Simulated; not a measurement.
# ZnO (P6_3mc): Sb_O, q = 0, part 2 of 2

How does the lattice of ZnO (P6_3mc) respond to Sb_O at charge 0, and which states lie at the filling edge? The model is a cell of 72 host atoms with 1 O taken out and 1 Sb put in.

Plane-wave PAW DFT, r2SCAN; relaxation and single points of a defect supercell.

So far: Starting point; Geometry, r2SCAN.

## 3. Single point on the relaxed structure

Level of this step: plane-wave PAW DFT, r2SCAN; single point of a neutral defect supercell on the structure relaxed with r2SCAN; PAW set soft_1.

Defect states can disperse in a cell of this size, so the energy is taken again at a 2×2×2 shifted mesh, on the relaxed structure. This run also reports how far each state near the gap is spread, and the spin density at the nuclei.

The sampling is now a 2×2×2 shifted mesh.

Input file q0_M1.point/input.yaml:

```yaml
crystal:
  checkpoint: "../q0_M1.relax.run"
  host: checkpoint
basis:
  ecutwfc: 500
  xc_grid: 2
hamiltonian:
  xc: r2scan
  pseudopotentials: { kind: paw, paw: { folder: soft_1 } }
kpoints:
  mp_grid: { grid: [2, 2, 2], shift: [0.5, 0.5, 0.5] }
magnetization:
  spin_polarized: true
  initial_magnetization: 1
  spin_locking: { lock_magnetization: hard }
scf:
  occupations: { method: fermi_dirac, width: 0.01 }
  max_iter: 100
output:
  forces: true
  eigenvalues: true
  charged_corrections:
    epsilon: [5.3, 5.3, 5.34]
    static_epsilon: [10.07, 10.07, 10.93]
    defect_position: [0.555556, 0.444444, 0.439946]
  eigenstates: { localisation: true }
  populations: true
  efg: {}
checkpoint:
  read: "../q0_M1.relax.run"
  write: "../q0_M1.point.run"
  compress: false
  write_wavefunctions: false
  write_every: 100000
```

Command:

```console
> dft run input.yaml --threads 4 --pin off --max-ram 15073MiB --backend cpu --events-out ev --progress --plain --runs-dir out
```

Numbers of over 12 decimals in the logs are rounded to 6 here.

Output:

```text
[...]
crystal.checkpoint: the structure is that of <dir>, a `relax` run, at its step 11: its result, under r2scan at a charge of 0 e; 72 atoms read, 0 with a starting moment; crystal.structure_sha256 for this input is
Sb: output.efg is read without spin–orbit coupling, which moves field gradients at and beside such atoms by some per cent and up to a factor of two; PAW files take it under magnetization.noncollinear and magnetization.spin_orbit
[...]
Crystal: 72 atoms, lattice volume = 850.248 Å³
Basis set: ecut = 500 eV, 21561 PW (Γ), exchange–correlation on 144×144×160 points (8 copies of the dense FFT grid, shifted against one another)
Bands: 401, of which v1, the nominal top of the filled ones, is band 329 counted from 1 (328 counted from 0)
Symmetry: 1 space group operations
[...]
k-points: 4 of 8 (time reversal used)
[...]
Stability of the state it starts from, as read at its close in the collinear treatment: not read, because the mixer in use, unlike msr1, does not test its closes by its own steps (another_mixer); its run was given moments
Starting moments: Σ|m| = 1 μB on 72 of 72 sites; this step starts from the density that it was given
[...]
SCF iter  14: F=-146143.481716 eV  HF=-146143.481716 eV  |F-HF|=6.61e-9  |Δ(HF+E_count)|=   1.18e-8  Δρ=5.15e-7 (↑5.15e-7 ↓5.06e-7)  dr2=9.39e-9  dr2_τ=4.02e-11  dr2_m=2.85e-10  M=1.000 μB ∫|m|=1.146 μB  ethr=5.51e-12  ⟨swp⟩=4.0  Hψ=10804  notcnv=0
SCF 1 converged in 14 iterations: F = -146143.481716 eV  dr2 = 9.39e-9
[...]
this state was not tested for a lower state beside it, because the mixer in use, unlike msr1, does not test its closes by its own steps (another_mixer; see scf.mixing.algorithm and scf.lower_state_search)
SCF converged after 14 iterations
Magnetization: 1.0000 μB (329.0000 up, 328.0000 down)
Absolute magnetization: 1.1512 μB (∫|ρ↑−ρ↓|, with the PAW one-centre terms)
[...]
Per-site moments (μB) at R_I (Å): [(0.000140957, 0.809323), (0.000120537, 0.808428), (-0.000411969, 0.790951), [... 69 left out ...]
Free energy (F): -146143.481716 eV
[...]
Internal energy: -146143.481709 eV  (E = F + TS)
E sigma→0 (E₀):  -146143.481713 eV
Entropy (-TS):   -0.000007 eV (-0.000 meV/atom)
Fermi energy:    8.668979 (↑ 8.960448, ↓ 8.668979) eV
[...]
--- Forces (eV/Å), atoms counted from 1 ---
  atom   1  Zn    -0.00942309     0.00693468     0.00837504
  atom   2  Zn     0.00872936    -0.00672837     0.00078313
  [... 8 atoms left out ...]
  atom  11  O      0.00769750     0.01216437    -0.00863929
  [... 15 atoms left out ...]
  atom  27  O     -0.00182244    -0.00074798    -0.01082732
  [... 2 atoms left out ...]
  atom  30  Zn    -0.00390371    -0.00789270    -0.01685136
  [... 2 atoms left out ...]
  atom  33  Zn    -0.01138048    -0.00418798    -0.01615719
  [... 1 atom left out ...]
  atom  35  Sb     0.02808224    -0.00346635     0.01103091
  [... 1 atom left out ...]
  atom  37  Zn     0.00232223     0.00328271     0.00458587
  atom  38  Zn    -0.00834990     0.00138025     0.00544967
  [... 4 atoms left out ...]
  atom  43  O     -0.00859334    -0.01368555    -0.01034878
  [... 15 atoms left out ...]
  atom  59  O      0.01327384    -0.00531014    -0.01170592
  [... 2 atoms left out ...]
  atom  62  Zn    -0.01606144    -0.00649278    -0.01369151
  [... 10 atoms left out ...]
  max |Σ_I F_I| component: 7.68e-3 eV/Å
--- PAW observables at the nuclei: V_zz in 10²¹ V/m², potentials from the cell's mean, atoms counted from 1 ---
  [... 20 lines on atoms farther from the defect left out ...]
  atom  11  O  V_zz =    +2.272278   η = 0.2889   by run symmetry: allowed
            electrostatic potential = -624.234415 V   contact ρ = 2155.837506 e/Å³   contact ρ_s (e/Å³): all electrons +0.416602, valence +0.519282
  [... 30 lines on atoms farther from the defect left out ...]
  atom  27  O  V_zz =    +1.911155   η = 0.5589   by run symmetry: allowed
[...]
atom  30  Zn V_zz =    +3.983685   η = 0.8041   by run symmetry: allowed
[...]
atom  33  Zn V_zz =    +4.037378   η = 0.1982   by run symmetry: allowed
[...]
atom  35  Sb V_zz =   +53.393136   η = 0.1346   by run symmetry: allowed
[...]
atom  37  Zn V_zz =    +2.947460   η = 0.2394   by run symmetry: allowed
[...]
atom  38  Zn V_zz =   +10.416044   η = 0.1587   by run symmetry: allowed
[...]
atom  43  O  V_zz =    +2.274082   η = 0.2697   by run symmetry: allowed
[...]
atom  59  O  V_zz =    +1.915258   η = 0.5933   by run symmetry: allowed
[...]
atom  62  Zn V_zz =    +3.923898   η = 0.7913   by run symmetry: allowed
[...]
--- Band table (eV; the first three rows and the last of 8) ---
[...]
[... further k-points left out ...]
--- Löwdin populations: 72 sites ---
  site symbol       q [e]    m [muB]
     0     Zn     10.5160    -0.0004
     1     Zn     10.5154    -0.0000
  [... 8 atoms left out ...]
    10      O      7.2899     0.0619
  [... 15 atoms left out ...]
    26      O      7.2998     0.0452
  [... 2 atoms left out ...]
    29     Zn     10.5966     0.0051
  [... 2 atoms left out ...]
    32     Zn     10.5771    -0.0027
  [... 1 atom left out ...]
    34     Sb     16.1223     0.6578
  [... 1 atom left out ...]
    36     Zn     10.5274    -0.0017
    37     Zn     10.5689     0.0233
  [... 4 atoms left out ...]
    42      O      7.2898     0.0624
  [... 15 atoms left out ...]
    58      O      7.3002     0.0440
  [... 2 atoms left out ...]
    61     Zn     10.5968     0.0047
  [... 10 atoms left out ...]
  spilling = 0.009145 (of n_electrons = 657.000000)
```

Wall time 11 min (4 threads of Arm Neoverse V1, shared host); peak memory 8.4 GiB; 41 min of CPU time.

Under r2SCAN at a 2×2×2 shifted mesh the largest force component on this structure is 0.05 eV/Å.

States next to the filling edge at the first k-point, on the run's own zero (eigenstates.tsv). The participation number counts the atoms that a state is spread over, of 72; bands count from 0.

| spin | band | energy (eV) | occupation | participation | largest share on | share |
| --- | --- | --- | --- | --- | --- | --- |
| down | 322 | 6.859 | 1.00 | 53.0 | O36 | 0.04 |
| down | 323 | 6.886 | 1.00 | 50.4 | O44 | 0.04 |
| down | 324 | 7.004 | 1.00 | 53.7 | O20 | 0.04 |
| down | 325 | 7.075 | 1.00 | 51.6 | O52 | 0.04 |
| down | 326 | 8.223 | 1.00 | 7.0 | Sb35 | 0.34 |
| down | 327 | 8.272 | 1.00 | 7.6 | Sb35 | 0.32 |
| down | 328 | 8.856 | 0.00 | 6.2 | Sb35 | 0.36 |
| down | 329 | 10.083 | 0.00 | 68.8 | Sb35 | 0.03 |
| down | 330 | 10.894 | 0.00 | 58.3 | O48 | 0.03 |
| down | 331 | 11.005 | 0.00 | 55.6 | Zn37 | 0.03 |
| down | 332 | 11.221 | 0.00 | 67.3 | O23 | 0.02 |
| up | 323 | 6.878 | 1.00 | 49.8 | O39 | 0.04 |
| up | 324 | 6.996 | 1.00 | 53.2 | O20 | 0.04 |
| up | 325 | 7.064 | 1.00 | 50.5 | O52 | 0.04 |
| up | 326 | 7.968 | 1.00 | 6.6 | Sb35 | 0.34 |
| up | 327 | 8.114 | 1.00 | 7.0 | Sb35 | 0.34 |
| up | 328 | 8.150 | 1.00 | 7.6 | Sb35 | 0.32 |
| up | 329 | 10.068 | 0.00 | 69.1 | Sb35 | 0.03 |
| up | 330 | 10.847 | 0.00 | 58.8 | O48 | 0.03 |
| up | 331 | 10.990 | 0.00 | 55.7 | Zn37 | 0.03 |
| up | 332 | 11.210 | 0.00 | 67.4 | O23 | 0.02 |
| up | 333 | 11.722 | 0.00 | 58.2 | O52 | 0.03 |

Under r2SCAN at the first k-point of a 2×2×2 shifted mesh, the highest filled state is spin down, spread over 8 of 72 atoms, and the lowest empty one, 0.58 eV above it, is spin down, spread over 6 of 72 atoms.

Valence electrons by atom (Löwdin), nearest atoms first, with the excess over far atoms of the same element, which can also hold differences between inequivalent host sites (the log counts sites from 0):

| atom | distance from the centre (Å) | electrons | excess |
| --- | --- | --- | --- |
| Sb35 | 0.19 | 16.122 | - |
| Zn62 | 2.35 | 10.597 | 0.080 |
| Zn30 | 2.35 | 10.597 | 0.080 |
| Zn38 | 2.48 | 10.569 | 0.052 |
| Zn33 | 2.64 | 10.577 | 0.060 |
| Zn37 | 3.14 | 10.527 | 0.011 |
| O59 | 3.25 | 7.300 | -0.019 |
| O27 | 3.25 | 7.300 | -0.019 |

The largest moments in the atoms' spheres: Sb35 0.17, O43 0.06, O11 0.06, O27 0.05, O59 0.04, Zn38 0.04 μB.

Contact couplings A = (2/3) μ0 ge μB gN μN ρs / (2S h), for each element's most abundant magnetic isotope:

| atom | isotope | distance from the centre (Å) | contact spin density (e/Å³) | A (MHz) |
| --- | --- | --- | --- | --- |
| Sb35 | 121Sb | 0.19 | -0.435 | -69.4 |
| Zn38 | 67Zn | 2.48 | 0.919 | 38.2 |
| O43 | 17O | 3.30 | 0.423 | -38.0 |
| O11 | 17O | 3.30 | 0.417 | -37.4 |
| O27 | 17O | 3.25 | 0.380 | -34.1 |
| O59 | 17O | 3.25 | 0.369 | -33.1 |
| Zn33 | 67Zn | 2.64 | -0.343 | -14.2 |
| O40 | 17O | 3.40 | 0.0905 | -8.1 |
| O36 | 17O | 3.44 | 0.0853 | -7.7 |
| Zn46 | 67Zn | 4.95 | 0.161 | 6.7 |

From the caveats of place-levels on the r2SCAN run of this state at a 2×2×2 shifted mesh, each cut to its opening words:

- charge 0 (1 μB): the far atoms show a dipole or second moment of the defect's charge, for which the correction takes or leaves out 0.057 eV: further moments aren't read, and [...]
- charge 0 (1 μB): its displacements don't fall off away from the defect: farther atoms stand 0.058 Å off the host's places
- charge 0 (1 μB): flagged: stability check not made

## 4. Outcome

- charge: 0
- total moment: 1.00 μB, locked in the input
- energy gained in the first finished relaxation of this state as set up: 10.51 eV, from the randomly displaced start
- largest displacement from the ideal sites: 0.66 Å
- neighbours of Sb35: Zn 2.44, Zn 2.44, Zn 2.46, Zn 2.50, O 3.25, O 3.26, O 3.27, O 3.30, O 3.30 Å
- move of Sb35 off its site: 0.18 Å
- highest filled state at the first k-point: spin down, spread over 8 of 72 atoms
- lowest empty state at the first k-point: 0.58 eV above it, spin down, spread over 6 of 72 atoms
- largest contact hyperfine coupling: -69 MHz (121Sb, Sb35)

**Reading.** At charge 0 the cell relaxes by 10.51 eV from its start (a figure that depends in part on that start) in its first finished relaxation; after the last one (r2SCAN) atoms stand up to 0.66 Å from the ideal sites; at the first k-point the highest filled state is spread over 8 of 72 atoms and the lowest empty one lies 0.58 eV above it. place-levels (r2SCAN) holds charge 0 at 1 μB, and puts (+1/0) at 1.01 eV and (0/−1) at 1.26 eV (with band filling) above the valence top, with a gap of 1.23 eV. The energy fell by 10.509 eV from the randomly displaced start; against the sites as typed, Zn33 ends farthest off, by 0.66 Å, once the mean shift is taken out. What this leaves open: r2SCAN makes the gap too small and tends to spread out bound carriers; spin–orbit coupling, which can matter with heavy atoms, is left out.

[Logs are printed without paths, hosts, clocks, repeated set-up lines and the standing remarks that a program may print on its own settings, such as how far it seeks lower states.]

[Hosts, paths, dates, database ids (printed as entryN), source tags and the programs' standing remarks are cut or masked in the printed files.]

[A defect's name tells the site on which it was built; relaxed atoms can leave that site.]

[For some hosts the program warned that the k-mesh of the response run may be too coarse for force constants and the static dielectric constant; such warnings are not shown here.]
